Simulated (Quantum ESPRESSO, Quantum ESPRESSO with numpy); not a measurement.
# CeO2: deformation potentials from strained cells, part 2 of 2

Aim: how do the band edges of CeO2 move and split under small strains? The cell was relaxed beforehand at this level; its volume lies 3.5 % over that of the starting entry.

Quantum ESPRESSO 7.5; DFT PBE, scalar-relativistic, plane waves, SSSP efficiency pseudopotentials.

So far. Step 10 (Ground state of the strained cell: along z, -1 %): The run ends at a pressure of 1.76 GPa.

## (14) Ground state of the strained cell: shear along [111], -1 %

The same strain reversed: the difference of the two runs gives the linear term.

The cell differs from the one that the last finished run ended in (a 3.906 → 3.829 Å, b 3.906 → 3.829 Å, c 3.906 → 3.829 Å, α 58.7 → 61.3°, β 58.7 → 61.3°, γ 58.7 → 61.3°).

relax.in

```
&CONTROL
  calculation   = 'relax'
  prefix        = 'x'
  outdir        = './tmp'
  pseudo_dir    = './pseudo'
  tprnfor       = .true.
  tstress       = .true.
  forc_conv_thr = 1.5d-04
  etot_conv_thr = 1.0d-06
  nstep         = 40
/
&SYSTEM
  ibrav       = 0
  nat         = 3
  ntyp        = 2
  ecutwfc     = 60.0
  ecutrho     = 480.0
  occupations = 'fixed'
  nbnd        = 14
/
&ELECTRONS
  conv_thr         = 1.0d-10
  mixing_beta      = 0.7
  electron_maxstep = 100
/
&IONS
/
ATOMIC_SPECIES
 Ce    140.1160  Ce.upf
 O      15.9990  O.upf
CELL_PARAMETERS angstrom
    -0.054689189    2.707114845    2.707114845
     2.707114845   -0.054689189    2.707114845
     2.707114845    2.707114845   -0.054689189
ATOMIC_POSITIONS crystal
 Ce     0.000000000   0.000000000   0.000000000
 O      0.250000000   0.250000000   0.250000000
 O      0.750000000   0.750000000   0.750000000
K_POINTS automatic
 6 6 6 0 0 0
```

Launch:

```
$ OMP_NUM_THREADS=1 mpirun -n 4 pw.x -nk 4 -in relax.in > relax.out
```

It took 97 s on 4 MPI ranks of Intel Xeon Platinum 8488C (Sapphire Rapids), shared host; peak memory 0.34 GiB.

## (15) Strained cell: shear along [111], -1 %

bands.in

```
&CONTROL
  verbosity = 'high'
  calculation   = 'bands'
  prefix        = 'x'
  outdir        = './tmp'
  pseudo_dir    = './pseudo'
/
&SYSTEM
  nbnd = 18
  ibrav       = 0
  nat         = 3
  ntyp        = 2
  ecutwfc     = 60.0
  ecutrho     = 480.0
  occupations = 'fixed'
/
&ELECTRONS
  diago_full_acc = .true.
  diago_thr_init = 1.0d-9
  conv_thr         = 1.0d-10
  mixing_beta      = 0.7
  electron_maxstep = 100
/
ATOMIC_SPECIES
 Ce    140.1160  Ce.upf
 O      15.9990  O.upf
CELL_PARAMETERS angstrom
    -0.054689189    2.707114845    2.707114845
     2.707114845   -0.054689189    2.707114845
     2.707114845    2.707114845   -0.054689189
ATOMIC_POSITIONS crystal
 Ce     0.000000000   0.000000000   0.000000000
 O      0.250491863   0.250491863   0.250491863
 O      0.749508137   0.749508137   0.749508137
K_POINTS crystal
 13
   0.000000000  0.500000000  0.000000000 1
   0.500000000  0.000000000  0.000000000 1
   0.000000000  0.000000000  0.500000000 1
   0.500000000  0.500000000  0.500000000 1
   0.000000000  0.500000000  0.500000000 1
   0.500000000  0.000000000  0.500000000 1
   0.500000000  0.500000000  0.000000000 1
   0.000000000 -0.267929132  0.267929132 1
  -0.267929132  0.000000000  0.267929132 1
  -0.267929132  0.267929132  0.000000000 1
  -0.267929132  0.464141737 -0.267929132 1
  -0.267929132 -0.267929132  0.464141737 1
   0.464141737 -0.267929132 -0.267929132 1
```

Launch:

```
$ OMP_NUM_THREADS=1 mpirun -n 4 pw.x -nk 4 -in bands.in > bands.out
```

Wall time 4.3 s (4 MPI ranks); peak memory 0.34 GiB; 16 s of CPU time.

From the highest filled level of the list; bands 1 to 12 are filled. Levels at the listed points:

| k1 | k2 | k3 | band 10 (eV) | band 11 (eV) | band 12 (eV) | band 13 (eV) | band 14 (eV) | band 15 (eV) |
| --- | --- | --- | --- | --- | --- | --- | --- | --- |
| 0 | 0.5 | 0 | -1.185 | -0.8652 | -0.7095 | 1.849 | 2.018 | 2.018 |
| 0.5 | 0 | 0 | -1.185 | -0.8652 | -0.7095 | 1.849 | 2.018 | 2.018 |
| 0 | 0 | 0.5 | -1.185 | -0.8652 | -0.7095 | 1.849 | 2.018 | 2.018 |
| 0.5 | 0.5 | 0.5 | -1.109 | -0.7386 | -0.7386 | 1.869 | 2.034 | 2.034 |
| 0 | 0.5 | 0.5 | -0.8322 | -0.6582 | -0.567 | 1.891 | 1.977 | 1.982 |
| 0.5 | 0 | 0.5 | -0.8322 | -0.6582 | -0.567 | 1.891 | 1.977 | 1.982 |
| 0.5 | 0.5 | 0 | -0.8322 | -0.6582 | -0.567 | 1.891 | 1.977 | 1.982 |
| 0 | -0.2679 | 0.2679 | -1.281 | -1.237 | -0.0059 | 1.931 | 2.072 | 2.152 |
| -0.2679 | 0 | 0.2679 | -1.281 | -1.237 | -0.0059 | 1.931 | 2.072 | 2.152 |
| -0.2679 | 0.2679 | 0 | -1.281 | -1.237 | -0.0059 | 1.931 | 2.072 | 2.152 |
| -0.2679 | 0.4641 | -0.2679 | -1.324 | -1.212 | 0 | 1.946 | 2.067 | 2.184 |
| -0.2679 | -0.2679 | 0.4641 | -1.324 | -1.212 | 0 | 1.946 | 2.067 | 2.184 |
| 0.4641 | -0.2679 | -0.2679 | -1.324 | -1.212 | 0 | 1.946 | 2.067 | 2.184 |

## (16) Deformation potentials

Levels of different cells share no zero. Differences between bands need none; single edges are taken against the potential at the nuclei and a deep semicore band.

This step: DFT PBE, scalar-relativistic, plane waves, SSSP efficiency pseudopotentials (Quantum ESPRESSO with numpy post-processing).

Numbers from this step:

| Property | Result |
| --- | --- |
| bulk modulus | 174.5 GPa |
| conduction volume potential | -2.326 eV, from the electrostatic potential at the nuclei |
| valence volume potential | 0.484 eV, from the electrostatic potential at the nuclei |
| C11 | 330.4 GPa |
| C12 | 96 GPa |
| C44 | 49.2 GPa |
| Ξu of the L valleys | -0.762 eV, Herring-Vogt Xi_u of that conduction valley |
| Ξu of the X valleys | 0.849 eV, Herring-Vogt Xi_u of that conduction valley |
| effective acoustic potentials | 2.4 eV, electrons, as the scattering model takes them: the volume part, with a shear part where a uniaxial potential or b and d were obtained; below cubic symmetry the r.m.s. over the strain directions that were run, each counted once |
| volume deformation potential of the gap | -2.809 eV, dE_gap/dlnV |
| pressure coefficient of the gap | 16.1 meV/GPa |

Central differences at +-0.01; hydro per unit volume strain; trig: xy = yz = xz; mean over a degenerate set; potential at the nuclei: smooth potential under a Gaussian of 0.2 Å, mean over atoms; neither reference gives absolute potentials. Deformation, by row:

| strain | band | point | kx (Å⁻¹) | ky (Å⁻¹) | kz (Å⁻¹) | dE/d(strain), from the electrostatic potential at the nuclei (eV) | the same from the deepest semicore band (eV) | lowest branch less the mean (eV) | highest branch less the mean (eV) |
| --- | --- | --- | --- | --- | --- | --- | --- | --- | --- |
| hydro | conduction | L | -0.574 | 0.574 | -0.574 | -2.326 | - | - | - |
| hydro | conduction | X | -1.149 | 0 | 0 | -2.361 | - | - | - |
| hydro | valence | Γ-K 0.71 | 0 | 0.616 | -0.616 | 0.484 | - | - | - |
| zz | conduction | L | -0.574 | 0.574 | -0.574 | -2.314 | - | - | - |
| zz | conduction | X | -1.149 | 0 | 0 | -2.631 | - | - | - |
| zz | conduction | X | 0 | 0 | -1.149 | -1.783 | - | - | - |
| zz | valence | Γ-K 0.71 | 0 | 0.616 | -0.616 | 1.209 | - | - | - |
| zz | valence | Γ-K 0.71 | 0.616 | -0.616 | 0 | -0.974 | - | - | - |
| trig | conduction | L | -0.574 | 0.574 | -0.574 | 0.511 | 0.501 | - | - |
| trig | conduction | L | -0.574 | -0.574 | 0.574 | 0.512 | 0.502 | - | - |
| trig | conduction | L | -0.574 | -0.574 | -0.574 | -1.52 | -1.53 | - | - |
| trig | conduction | X | -1.149 | 0 | 0 | 0.035 | 0.025 | - | - |
| trig | valence | Γ-K 0.71 | 0 | 0.616 | -0.616 | 0.093 | 0.083 | - | - |
| trig | valence | Γ-K 0.71 | -0.616 | 0 | -0.616 | -0.107 | -0.117 | - | - |

One per cent more volume, by uniform scaling, moves the gap of 1.85 eV by -28 meV.

## (17) Summary of results

```
bulk modulus                            : 174.5 GPa
conduction volume potential             : -2.326 eV, from the electrostatic potential at the nuclei
valence volume potential                : 0.484 eV, from the electrostatic potential at the nuclei
C11                                     : 330.4 GPa
C12                                     : 96 GPa
C44                                     : 49.2 GPa
Ξu of the L valleys                     : -0.762 eV, Herring-Vogt Xi_u of that conduction valley
Ξu of the X valleys                     : 0.849 eV, Herring-Vogt Xi_u of that conduction valley
effective acoustic potentials           : 2.4 eV, electrons, as the scattering model takes them: the volume part, with a shear part where a uniaxial potential or b and d were obtained; below cubic symmetry the r.m.s. over the strain directions that were run, each counted once
volume deformation potential of the gap : -2.809 eV, dE_gap/dlnV
pressure coefficient of the gap         : 16.1 meV/GPa
```

What this shows: The gap changes by -2.81 eV per unit of uniform volume strain, and by 16 meV per GPa of hydrostatic pressure. Uniform shrinking of the cell opens the gap. Differences between bands need no reference. Shifts of a single edge depend on the reference, and neither one used here is absolute. Spin–orbit coupling is left out, which can shift and split bands of the heavier elements. The run has no spin, although the cell holds d or f elements that can carry moments.

Computed beside measured:

| quantity | measured | PBE, Quantum ESPRESSO |
| --- | --- | --- |
| band gap (least gap) (eV) | 3.23 | 1.85 (-1.38 eV) |

Measured values from pmc:10646950 (2023).

Verdict: The band gap is off by -1.38 eV. Local and semilocal functionals usually give gaps below the measured ones. An optical gap can lie under the band gap by the exciton's binding. Spin-orbit coupling, left out here, can change the gap with such heavy elements. Zero-point and thermal motion shift the measured gap.

[Launcher and loader lines and one remark on files are left out of these logs.]

[Logs are printed without paths, hosts, clocks, repeated set-up lines and the standing remarks that a program may print on its own settings, such as how far it seeks lower states.]

[Hosts, paths, dates, database ids (printed as entryN), source tags and the programs' standing remarks are cut or masked in the printed files.]
